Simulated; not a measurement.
# O_i (8-fold void) (−2) in a 81-atom cell of Li2O (Fm-3m)

How does the lattice of Li2O (Fm-3m) respond to O_i (8-fold void) at charge −2, and which states lie at the filling edge? The model is a cell of 81 host atoms with 1 O put in.

Calculated with an electronic-structure code; plane-wave PAW DFT, PBEsol; relaxation and single points of a defect supercell at fixed charge in a uniform background.

**1. The structure**

The cell holds 82 atoms: 54 Li and 28 O. Cell: a = 9.712 Å, b = 9.712 Å, c = 9.712 Å, α = 60.0°, β = 60.0°, γ = 60.0°. It derives from Li2O (space group Fm-3m). Nearest the centre at fractional (0.167, 0.833, 0.833): O82 at 0.00 Å, Li16 at 1.98 Å, Li53 at 1.98 Å, Li22 at 1.98 Å, Li26 at 1.98 Å, Li20 at 1.98 Å, Li79 at 1.98 Å, Li8 at 1.98 Å. The cell carries charge −2.

The host's dielectric constants go in as inputs: 2.94 for the electrons alone, 7.44 with the ions, from a response run on this crystal (DFPT, PBEsol) at that run's own cell.

The cell's shortest repeat is 9.7 Å.

**2. Relaxation, PBEsol**

Each atom starts 0.05 Å or so off its site in a random direction: a symmetric start keeps its symmetry, and would miss off-centre moves and Jahn–Teller distortions. Forces are taken at one point at (¼, ¼, ¼). The cell holds 2 electrons more than the neutral one, with a uniform background that keeps it neutral on the whole.

The input, qm2.relax/input.yaml:

```yaml
crystal:
  lattice:
    - [0.0, 6.86718926, 6.86718926]
    - [6.86718926, 0.0, 6.86718926]
    - [6.86718926, 6.86718926, 0.0]
  atoms:
    - { symbol: Li, position: [0.25, 0.25, 0.25] }
    - { symbol: Li, position: [0.08333333, 0.08333333, 0.08333333] }
    - { symbol: O, position: [0.0, 0.0, 0.0] }
    - { symbol: Li, position: [0.25, 0.25, 0.58333333] }
    - { symbol: Li, position: [0.08333333, 0.08333333, 0.41666667] }
    - { symbol: O, position: [0.0, 0.0, 0.33333333] }
    - { symbol: Li, position: [0.25, 0.25, 0.91666667] }
    - { symbol: Li, position: [0.08333333, 0.08333333, 0.75] }
    - { symbol: O, position: [0.0, 0.0, 0.66666667] }
    - { symbol: Li, position: [0.25, 0.58333333, 0.25] }
    - { symbol: Li, position: [0.08333333, 0.41666667, 0.08333333] }
    - { symbol: O, position: [0.0, 0.33333333, 0.0] }
    - { symbol: Li, position: [0.25, 0.58333333, 0.58333333] }
    - { symbol: Li, position: [0.08333333, 0.41666667, 0.41666667] }
    - { symbol: O, position: [0.0, 0.33333333, 0.33333333] }
    - { symbol: Li, position: [0.25, 0.58333333, 0.91666667] }
    - { symbol: Li, position: [0.08333333, 0.41666667, 0.75] }
    - { symbol: O, position: [0.0, 0.33333333, 0.66666667] }
    - { symbol: Li, position: [0.25, 0.91666667, 0.25] }
    - { symbol: Li, position: [0.08333333, 0.75, 0.08333333] }
    - { symbol: O, position: [0.0, 0.66666667, 0.0] }
    - { symbol: Li, position: [0.25, 0.91666667, 0.58333333] }
    - { symbol: Li, position: [0.08333333, 0.75, 0.41666667] }
    - { symbol: O, position: [0.0, 0.66666667, 0.33333333] }
    - { symbol: Li, position: [0.25, 0.91666667, 0.91666667] }
    - { symbol: Li, position: [0.08333333, 0.75, 0.75] }
    - { symbol: O, position: [0.0, 0.66666667, 0.66666667] }
    - { symbol: Li, position: [0.58333333, 0.25, 0.25] }
    - { symbol: Li, position: [0.41666667, 0.08333333, 0.08333333] }
    - { symbol: O, position: [0.33333333, 0.0, 0.0] }
    - { symbol: Li, position: [0.58333333, 0.25, 0.58333333] }
    - { symbol: Li, position: [0.41666667, 0.08333333, 0.41666667] }
    - { symbol: O, position: [0.33333333, 0.0, 0.33333333] }
    - { symbol: Li, position: [0.58333333, 0.25, 0.91666667] }
    - { symbol: Li, position: [0.41666667, 0.08333333, 0.75] }
    - { symbol: O, position: [0.33333333, 0.0, 0.66666667] }
    - { symbol: Li, position: [0.58333333, 0.58333333, 0.25] }
    - { symbol: Li, position: [0.41666667, 0.41666667, 0.08333333] }
    - { symbol: O, position: [0.33333333, 0.33333333, 0.0] }
    - { symbol: Li, position: [0.58333333, 0.58333333, 0.58333333] }
    - { symbol: Li, position: [0.41666667, 0.41666667, 0.41666667] }
    - { symbol: O, position: [0.33333333, 0.33333333, 0.33333333] }
    - { symbol: Li, position: [0.58333333, 0.58333333, 0.91666667] }
    - { symbol: Li, position: [0.41666667, 0.41666667, 0.75] }
    - { symbol: O, position: [0.33333333, 0.33333333, 0.66666667] }
    - { symbol: Li, position: [0.58333333, 0.91666667, 0.25] }
    - { symbol: Li, position: [0.41666667, 0.75, 0.08333333] }
    - { symbol: O, position: [0.33333333, 0.66666667, 0.0] }
    - { symbol: Li, position: [0.58333333, 0.91666667, 0.58333333] }
    - { symbol: Li, position: [0.41666667, 0.75, 0.41666667] }
    - { symbol: O, position: [0.33333333, 0.66666667, 0.33333333] }
    - { symbol: Li, position: [0.58333333, 0.91666667, 0.91666667] }
    - { symbol: Li, position: [0.41666667, 0.75, 0.75] }
    - { symbol: O, position: [0.33333333, 0.66666667, 0.66666667] }
    - { symbol: Li, position: [0.91666667, 0.25, 0.25] }
    - { symbol: Li, position: [0.75, 0.08333333, 0.08333333] }
    - { symbol: O, position: [0.66666667, 0.0, 0.0] }
    - { symbol: Li, position: [0.91666667, 0.25, 0.58333333] }
    - { symbol: Li, position: [0.75, 0.08333333, 0.41666667] }
    - { symbol: O, position: [0.66666667, 0.0, 0.33333333] }
    - { symbol: Li, position: [0.91666667, 0.25, 0.91666667] }
    - { symbol: Li, position: [0.75, 0.08333333, 0.75] }
    - { symbol: O, position: [0.66666667, 0.0, 0.66666667] }
    - { symbol: Li, position: [0.91666667, 0.58333333, 0.25] }
    - { symbol: Li, position: [0.75, 0.41666667, 0.08333333] }
    - { symbol: O, position: [0.66666667, 0.33333333, 0.0] }
    - { symbol: Li, position: [0.91666667, 0.58333333, 0.58333333] }
    - { symbol: Li, position: [0.75, 0.41666667, 0.41666667] }
    - { symbol: O, position: [0.66666667, 0.33333333, 0.33333333] }
    - { symbol: Li, position: [0.91666667, 0.58333333, 0.91666667] }
    - { symbol: Li, position: [0.75, 0.41666667, 0.75] }
    - { symbol: O, position: [0.66666667, 0.33333333, 0.66666667] }
    - { symbol: Li, position: [0.91666667, 0.91666667, 0.25] }
    - { symbol: Li, position: [0.75, 0.75, 0.08333333] }
    - { symbol: O, position: [0.66666667, 0.66666667, 0.0] }
    - { symbol: Li, position: [0.91666667, 0.91666667, 0.58333333] }
    - { symbol: Li, position: [0.75, 0.75, 0.41666667] }
    - { symbol: O, position: [0.66666667, 0.66666667, 0.33333333] }
    - { symbol: Li, position: [0.91666667, 0.91666667, 0.91666667] }
    - { symbol: Li, position: [0.75, 0.75, 0.75] }
    - { symbol: O, position: [0.66666667, 0.66666667, 0.66666667] }
    - { symbol: O, position: [0.166667, 0.833333, 0.833333] }
  host:
    repeats: [3, 3, 3]
    atoms:
      - { symbol: Li, position: [0.75, 0.75, 0.75] }
      - { symbol: Li, position: [0.25, 0.25, 0.25] }
      - { symbol: O, position: [0.0, 0.0, 0.0] }
total_charge: -2
basis:
  ecutwfc: 420
  xc_grid: 2
hamiltonian:
  xc: pbesol
  pseudopotentials: { kind: paw, paw: { folder: soft_1 }, xc_functional: pbe }
kpoints:
  mp_grid: { grid: [1, 1, 1], shift: [0.25, 0.25, 0.25] }
scf:
  occupations: { method: fixed }
  max_iter: 60
output:
  forces: true
  charged_corrections:
    epsilon: 2.94
    static_epsilon: 7.44
    defect_position: [0.166667, 0.833333, 0.833333]
relax:
  f_tol: 0.02
  max_steps: 80
  random_displacement: { amplitude: 0.05, seed: 9347 }
checkpoint:
  write: "../qm2.relax.run"
  compress: false
  write_wavefunctions: true
  write_every: 100000
```

Started as:

```bash
> dft run input.yaml --threads 4 --pin off --max-ram 7536MiB --backend cpu --events-out ev --progress --plain --runs-dir out
```

Numbers of over 12 decimals in the logs are rounded to 6 here.

What it wrote:

```text
[... repeated set-up lines and file paths are left out, and long positions are rounded to six places ...]
Engine: dft, aarch64-unknown-linux-gnu
Pseudopotentials: kind: paw
Pseudopotential: Li, paw, valence charge 3, recommended cutoff 420 eV (normal), soft_1/Li.paw
Pseudopotential: O, paw, valence charge 6, recommended cutoff 420 eV (normal), soft_1/O.paw
Functional definition: PBEsol
  exchange = pbesol_x
  correlation = pbesol_c
Crystal: 82 atoms, lattice volume = 647.690 Å³
Basis set: ecut = 420 eV, 12627 PW (Γ), exchange–correlation on 144×144×144 points (8 copies of the dense FFT grid, shifted against one another)
Bands: 248, of which v1, the nominal top of the filled ones, is band 166 counted from 1 (165 counted from 0)
Symmetry: 1 space group operations
k-points: 1
Non-local potential: Li, projectors of the file, l = 0: 3, l = 1: 2, l = 2: 1
Non-local potential: O, projectors of the file, l = 0: 2, l = 1: 2, l = 2: 1
PAW form: soft (Blöchl's): semilocal exchange-correlation on the pseudo side does not see the compensation charge
PAW frozen core: O, regenerated for the run's functional, and the local potential with it (the file was generated under x = pbe(κ = 0.804, μ = 0.219515), c = pbe(β = 0.066725))
PAW one-centre angular grid: Li, 110 points (default); XC on 64 Gauss nodes
PAW one-centre angular grid: O, 110 points (default); XC on 64 Gauss nodes
Initial density: superposition of atomic densities (chi_scale 0.1, normalization cell, long waves kept (reshape's long-wave potential 0.40 eV rms))
Initial wavefunctions: pseudopotential atomic-orbital guess
Functional: x = pbesol(κ = 0.804, μ = 0.123457), c = pbesol(β = 0.046)
SCF iter   1: F=—  HF=-26727.673283 eV  |F-HF|=—  |Δ(HF+E_count)|=         —  Δρ=5.12e-2  dr2=1.04e1  ethr=3.10e-3  ⟨swp⟩=4.0  Hψ=757  notcnv=0  defer=78
preconditioner: auto → Resta (q_TF=auto, 2.441 Å⁻¹)  ε∞=3.0  [insulator: Δε(μ)=1.653 eV  Ē_g=15.351 eV  n_scr=168 (ndim 8)  ℏωp=21.8 eV  f_vac=0.000  ε∞_Penn≈3.0]
SCF iter   2: F=—  HF=-26727.813419 eV  |F-HF|=—  |Δ(HF+E_count)|=   1.40e-1  Δρ=2.71e-2  dr2=3.93e0  ethr=3.10e-3  ⟨swp⟩=2.0  Hψ=263  notcnv=0  defer=78
SCF iter   3: F=—  HF=-26728.980844 eV  |F-HF|=—  |Δ(HF+E_count)|=    1.17e0  Δρ=2.14e-2  dr2=2.74e0  ethr=1.18e-3  ⟨swp⟩=2.0  Hψ=351  notcnv=0  defer=78
SCF iter   4: F=—  HF=-26728.606217 eV  |F-HF|=—  |Δ(HF+E_count)|=   3.75e-1  Δρ=8.03e-3  dr2=4.74e-1  ethr=8.24e-4  ⟨swp⟩=2.0  Hψ=345  notcnv=0  defer=78
SCF iter   5: F=—  HF=-26728.564900 eV  |F-HF|=—  |Δ(HF+E_count)|=   4.13e-2  Δρ=2.38e-3  dr2=5.34e-2  ethr=1.43e-4  ⟨swp⟩=2.0  Hψ=343  notcnv=0  defer=80
SCF iter   6: F=—  HF=-26728.579104 eV  |F-HF|=—  |Δ(HF+E_count)|=   1.42e-2  Δρ=8.44e-4  dr2=6.20e-3  ethr=1.61e-5  ⟨swp⟩=2.0  Hψ=257  notcnv=0  defer=80
SCF iter   7: F=—  HF=-26728.581347 eV  |F-HF|=—  |Δ(HF+E_count)|=   2.24e-3  Δρ=6.17e-4  dr2=5.40e-3  ethr=1.87e-6  ⟨swp⟩=2.0  Hψ=267  notcnv=0  defer=80
SCF iter   8: F=—  HF=-26728.581041 eV  |F-HF|=—  |Δ(HF+E_count)|=   3.06e-4  Δρ=3.49e-4  dr2=1.89e-3  ethr=1.63e-6  ⟨swp⟩=2.0  Hψ=173  notcnv=0  defer=80
SCF iter   9: F=—  HF=-26728.580841 eV  |F-HF|=—  |Δ(HF+E_count)|=   2.00e-4  Δρ=5.27e-5  dr2=1.40e-5  ethr=5.68e-7  ⟨swp⟩=2.0  Hψ=255  notcnv=0  defer=80
SCF iter  10: F=-26728.580839 eV  HF=-26728.580839 eV  |F-HF|=1.24e-7  |Δ(HF+E_count)|=   1.46e-6  Δρ=1.68e-5  dr2=1.36e-6  ethr=3.01e-9  ⟨swp⟩=4.0  Hψ=533  notcnv=0
SCF 1 converged in 10 iterations: F = -26728.580839 eV  dr2 = 1.36e-6
  greatest PAW one-centre occupation: 1.000 electrons in one spin orbital (limit 2), on the Li atom at site 25 (counted from 0), in its partial waves of l = 0
relax step   1: F+E_penalty+E_count = -26728.58083919 eV  Δ(F+E_penalty+E_count) = +0.000e0 eV  max|allowed force component| = 4.414e0 eV/Å  Δτ_max = 0.0000 Å  (10 SCF iters, dr2 threshold 1.00e-5 eV, accepted)
[... the SCF cycles and remarks between the steps are left out from here to the last step ...]
relax step   2: F+E_penalty+E_count = -26732.44048604 eV  Δ(F+E_penalty+E_count) = -3.860e0 eV  max|allowed force component| = 2.411e0 eV/Å  Δτ_max = 0.1599 Å  (6 SCF iters, dr2 threshold 1.00e-4 eV, accepted)
relax step   3: F+E_penalty+E_count = -26733.92866262 eV  Δ(F+E_penalty+E_count) = -1.488e0 eV  max|allowed force component| = 1.948e-1 eV/Å  Δτ_max = 0.1524 Å  (6 SCF iters, dr2 threshold 1.00e-4 eV, accepted)
relax step   4: F+E_penalty+E_count = -26733.96641889 eV  Δ(F+E_penalty+E_count) = -3.776e-2 eV  max|allowed force component| = 1.798e-2 eV/Å  Δτ_max = 0.0376 Å  (6 SCF iters, dr2 threshold 2.37e-6 eV, accepted)
iter 1 solved again at ethr=3.17e-10 eV; its pass at ethr=3.10e-3 eV (dr2=1.05e-6 eV) is discarded
SCF iter   1: F=—  HF=-26733.966672 eV  |F-HF|=—  |Δ(HF+E_count)|=         —  Δρ=1.53e-5  dr2=1.06e-6  ethr=3.17e-10  ⟨swp⟩=1.0  Hψ=567  notcnv=0  defer=78
SCF iter   2: F=—  HF=-26733.966419 eV  |F-HF|=—  |Δ(HF+E_count)|=   2.53e-4  Δρ=7.54e-6  dr2=2.95e-7  ethr=3.17e-10  ⟨swp⟩=2.0  Hψ=336  notcnv=0  defer=78
SCF iter   3: F=-26733.966419 eV  HF=-26733.966419 eV  |F-HF|=8.87e-9  |Δ(HF+E_count)|=   4.17e-8  Δρ=4.11e-6  dr2=9.50e-8  ethr=3.01e-11  ⟨swp⟩=3.0  Hψ=562  notcnv=0
SCF 5 converged in 3 iterations: F = -26733.966419 eV  dr2 = 9.50e-8
relax step   5: F+E_penalty+E_count = -26733.96641914 eV  Δ(F+E_penalty+E_count) = -2.536e-7 eV  max|allowed force component| = 1.801e-2 eV/Å  Δτ_max = 0.0000 Å  (3 SCF iters, accepted)
NSCF: frozen V_eff on 1 k-points
the band table was solved once a step of the walk had ended and its energy, with any forces and stress, was formed, with the checks that follow a solve (1203 applications of the Hamiltonian). They found nothing against the state; [...]
SCF converged after 3 iterations
Free energy (F): -26733.966419 eV
Harris-Foulkes:  -26733.966419 eV  (|F-HF|=8.87e-9)
Internal energy: -26733.966419 eV  (E = F + TS)
E sigma→0 (E₀):  -26733.966419 eV
Fermi energy:    4.722870 eV
--- Per-component energies (eV) ---
  E_band       = -4574.495445
  E_kinetic    = 5736.235783
  E_local      = -15888.440813  (includes V_loc(G=0)·N_el)
  E_nonlocal   = 448.437572
  E_hartree    = 5254.142345
  E_xc         = -2535.108375
  E_vxc        = -3264.125667  (∫ρ·V_xc dr)
  E_paw        = -5626.258866  (= ΣΔE_a)
  E_vpaw       = -2114.923060  (= ΣTr[D̂ρ^β])
  E_aug_tail   = 0.036972  (compensation charges beyond the density's cutoff)
  E_ewald      = -14123.999098
  E_core_change = 0.988062  (= ΣΔE_core)
  E_smearing   = -0.000000  (= −TS)
  E_closure    = -0.000000  (closes the sum)
  E_deformation_potential = -35.815987  (in the stress; not in F)
  Σ components = -26733.966419   (vs F -26733.966419, Δ=0.00e0)
--- Forces (eV/Å), atoms counted from 1 ---
  atom   1  Li    -0.00500437     0.00312035     0.00250489
  atom   2  Li    -0.00965888    -0.00948187    -0.01075396
  [... 5 atoms left out ...]
  atom   8  Li    -0.00643832     0.00749537    -0.01535538
  [... 7 atoms left out ...]
  atom  16  Li     0.01160668    -0.00703698     0.01456193
  [... 3 atoms left out ...]
  atom  20  Li    -0.00885259    -0.01406228     0.00881993
  [... 1 atom left out ...]
  atom  22  Li     0.00859388     0.01290159    -0.00755340
  [... 2 atoms left out ...]
  atom  25  Li    -0.01754362    -0.01078842    -0.01128995
  atom  26  Li     0.01209435     0.01192620     0.01102182
  [... 26 atoms left out ...]
  atom  53  Li     0.01801070    -0.01422745    -0.01365157
  atom  54  O      0.00544920    -0.00596975    -0.00352806
  [... 24 atoms left out ...]
  atom  79  Li    -0.01675598     0.01382263     0.01060621
  [... 2 atoms left out ...]
  atom  82  O     -0.00451273     0.01739427    -0.00931046
  max |Σ_I F_I| component: 2.74e-5 eV/Å
--- Charged-cell corrections in eV (Makov–Payne, q = -2.000 e, ε = 7.440) ---
  F (periodic)     = -26733.966419  (uncorrected; the corrections below are reported, never added to it)
  E_corr1          = +1.292189  (monopole, q²α_M/2εL)
  F Makov-Payne    = -26732.674230  (F + E_corr1; no measured alignment; for a localised charge, not one spread in a band: unchecked)
  no potential alignment in this run, which stands beside a crystal: run the host's input off dft write-host-input, and read the two finished runs by dft place-levels (neither reads a slab, a wire or a sheet, whose cell leaves a vacuum)
--- Band table (eV) ---
  k-point 0: bands = ["-39.4723", "-39.4050", "-39.4049", "-39.4044", [... 240 left out ...] "16.3863", "16.3887", "16.4253", "16.4275"]
--- Relaxed structure (5 steps of the walk, 5 accepted, 0 SCFs on fresh bases) ---
  F+E_penalty+E_count = -26733.96641914 eV   max|allowed force component| = 1.801e-2 eV/Å
  atoms:
    - { symbol: Li, position: [0.249889, 0.249939, 0.250063] }
    - { symbol: Li, position: [0.082607, 0.084025, 0.084173] }
    [... 5 atoms left out ...]
    - { symbol: Li, position: [0.090258, 0.066926, 0.754647] }
    [... 7 atoms left out ...]
    - { symbol: Li, position: [0.244712, 0.599936, 0.910349] }
    [... 3 atoms left out ...]
    - { symbol: Li, position: [0.089472, 0.754982, 0.066654] }
    [... 1 atom left out ...]
    - { symbol: Li, position: [0.244578, 0.910506, 0.599706] }
    [... 2 atoms left out ...]
    - { symbol: Li, position: [0.244679, 0.911151, 0.911603] }
    - { symbol: Li, position: [0.087775, 0.755933, 0.755964] }
    [... 26 atoms left out ...]
    - { symbol: Li, position: [0.400528, 0.755661, 0.755363] }
    - { symbol: O, position: [0.352966, 0.647473, 0.647698] }
    [... 24 atoms left out ...]
    - { symbol: Li, position: [0.933323, 0.912259, 0.911214] }
    [... 2 atoms left out ...]
    - { symbol: O, position: [0.166866, 0.833560, 0.833099] }
```

Wall time 29 s (4 threads of Arm Neoverse V2, shared host); peak memory 1.2 GiB.

Relaxation path:

```
step  energy less that of the first step (eV)  largest force component (eV/Å)
   1                                   0.0000                          4.4143
   2                                  -3.8596                          2.4112
   3                                  -5.3478                          0.1948
   4                                  -5.3856                          0.0180
   5                                  -5.3856                          0.0180
```

The atoms that moved most (Å, from the sites as typed, ahead of the random displacement, the mean shift of all atoms taken out):

```
atom      dx      dy      dz  length
 O36   0.001   0.000   0.262   0.262
  O3   0.262  -0.001  -0.003   0.262
  O9  -0.001  -0.262  -0.001   0.262
 O54  -0.261   0.003   0.002   0.261
 O48   0.000   0.261   0.000   0.261
 O21  -0.001   0.002  -0.261   0.261
Li16   0.071  -0.081   0.076   0.132
Li20  -0.080  -0.074   0.075   0.132
```

The largest force component ends at 0.0180 eV/Å, within the tolerance of 0.02 eV/Å. The energy fell by 5.39 eV, counted from the randomly displaced start.

Neighbours of O82 at the end:

```
atom  distance (Å)
 Li8         1.851
Li22         1.851
Li79         1.852
Li20         1.852
Li16         1.853
Li53         1.853
Li26         1.854
Li25         1.855
```

(Continued in part 2 of 2.)

[Logs are printed without paths, hosts, clocks, repeated set-up lines and the standing remarks that a program may print on its own settings, such as how far it seeks lower states.]

[Hosts, paths, dates, database ids (printed as entryN), source tags and the programs' standing remarks are cut or masked in the printed files.]

[A defect's name tells the site on which it was built; relaxed atoms can leave that site.]

[For some hosts the program warned that the k-mesh of the response run may be too coarse for force constants and the static dielectric constant; such warnings are not shown here.]
